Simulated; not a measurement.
The system is NaScSe2, space group R-3m.

```cif
data_structure
_symmetry_space_group_name_H-M 'P 1'
_symmetry_Int_Tables_number 1
_cell_length_a 7.2641
_cell_length_b 7.2641
_cell_length_c 7.2641
_cell_angle_alpha 31.300
_cell_angle_beta 31.300
_cell_angle_gamma 31.300
_cell_volume 91.82
loop_
_atom_site_label
_atom_site_type_symbol
_atom_site_fract_x
_atom_site_fract_y
_atom_site_fract_z
_atom_site_occupancy
Se1 Se 0.76042 0.76042 0.76042 1
Se2 Se 0.23958 0.23958 0.23958 1
Sc3 Sc 0.50000 0.50000 0.50000 1
Na4 Na 0.00000 0.00000 0.00000 1
```

Method: DFT, PBE, plane-wave PAW, default files, scalar-relativistic, independent-particle optical response without local fields. Settings: response mesh 8×8×8, line width 0.15 eV, cutoff 420 eV, fixed occupations. Excitons and phonon-assisted transitions are missing, and so are local fields; PBE gaps are as a rule too small, which pulls the onset down and ε∞ up.

Q: What does the calculation give for the Im ε against photon energy?

Light drives vertical transitions, so the absorption sets in only above the least direct gap, 1.93 eV, apart from the broadening. Distinct peaks of the Im ε (E ∥ x or y) stand at 2.60, 4.25 and 7.25 eV; the one at 2.6 eV is strongest. It passes 3 % of its top at 1.85 eV.

The Im ε has structure finer than the step of the table below, so its rows give means over 0.5 eV, whole bins alone (the curve runs from 0 to 15 eV). Peaks (eV: height): E ∥ x or y 2.60: 15.5, 4.25: 10.8, 7.25: 5.66; E ∥ z 2.75: 6.25, 4.30: 11.4, 7.25: 9.04.

Im ε against photon energy; means over each step:

| photon energy (eV) | E ∥ x or y | E ∥ z |
| --- | --- | --- |
| 1.0 | 0 | 0 |
| 1.5 | 0.00748 | 1.1e-4 |
| 2.0 | 3.18 | 0.0831 |
| 2.5 | 12.4 | 3.53 |
| 3.0 | 6.96 | 5.20 |
| 3.5 | 4.98 | 4.49 |
| 4.0 | 9.96 | 8.09 |
| 4.5 | 9.61 | 9.39 |
| 5.0 | 7.86 | 7.10 |
| 5.5 | 6.22 | 6.94 |
| 6.0 | 4.10 | 5.73 |
| 6.5 | 3.04 | 5.88 |
| 7.0 | 4.68 | 7.64 |
| 7.5 | 4.82 | 6.64 |
| 8.0 | 4.24 | 3.21 |
| 8.5 | 4.78 | 2.85 |
| 9.0 | 3.96 | 3.02 |
| 9.5 | 3.08 | 2.58 |
| 10.0 | 2.98 | 3.18 |
| 10.5 | 2.60 | 2.70 |
| 11.0 | 2.27 | 2.60 |
| 11.5 | 1.80 | 2.31 |
| 12.0 | 1.42 | 1.70 |
| 12.5 | 1.06 | 0.957 |
| 13.0 | 0.859 | 0.840 |
| 13.5 | 0.804 | 0.858 |
| 14.0 | 0.653 | 0.709 |
| 14.5 | 0.682 | 0.672 |

Cost of the run (SCF and optical response, PBE, NaScSe2, 4 atoms, k-mesh 7×7×7, cutoff 420 eV, dense mesh 8×8×8): 56 s of wall time on 4 threads of Arm Neoverse V2, shared host.

[Logs are printed without paths, hosts, clocks, repeated set-up lines and the standing remarks that a program may print on its own settings, such as how far it seeks lower states.]

[Hosts, paths, dates, database ids (printed as entryN), source tags and the programs' standing remarks are cut or masked in the printed files.]
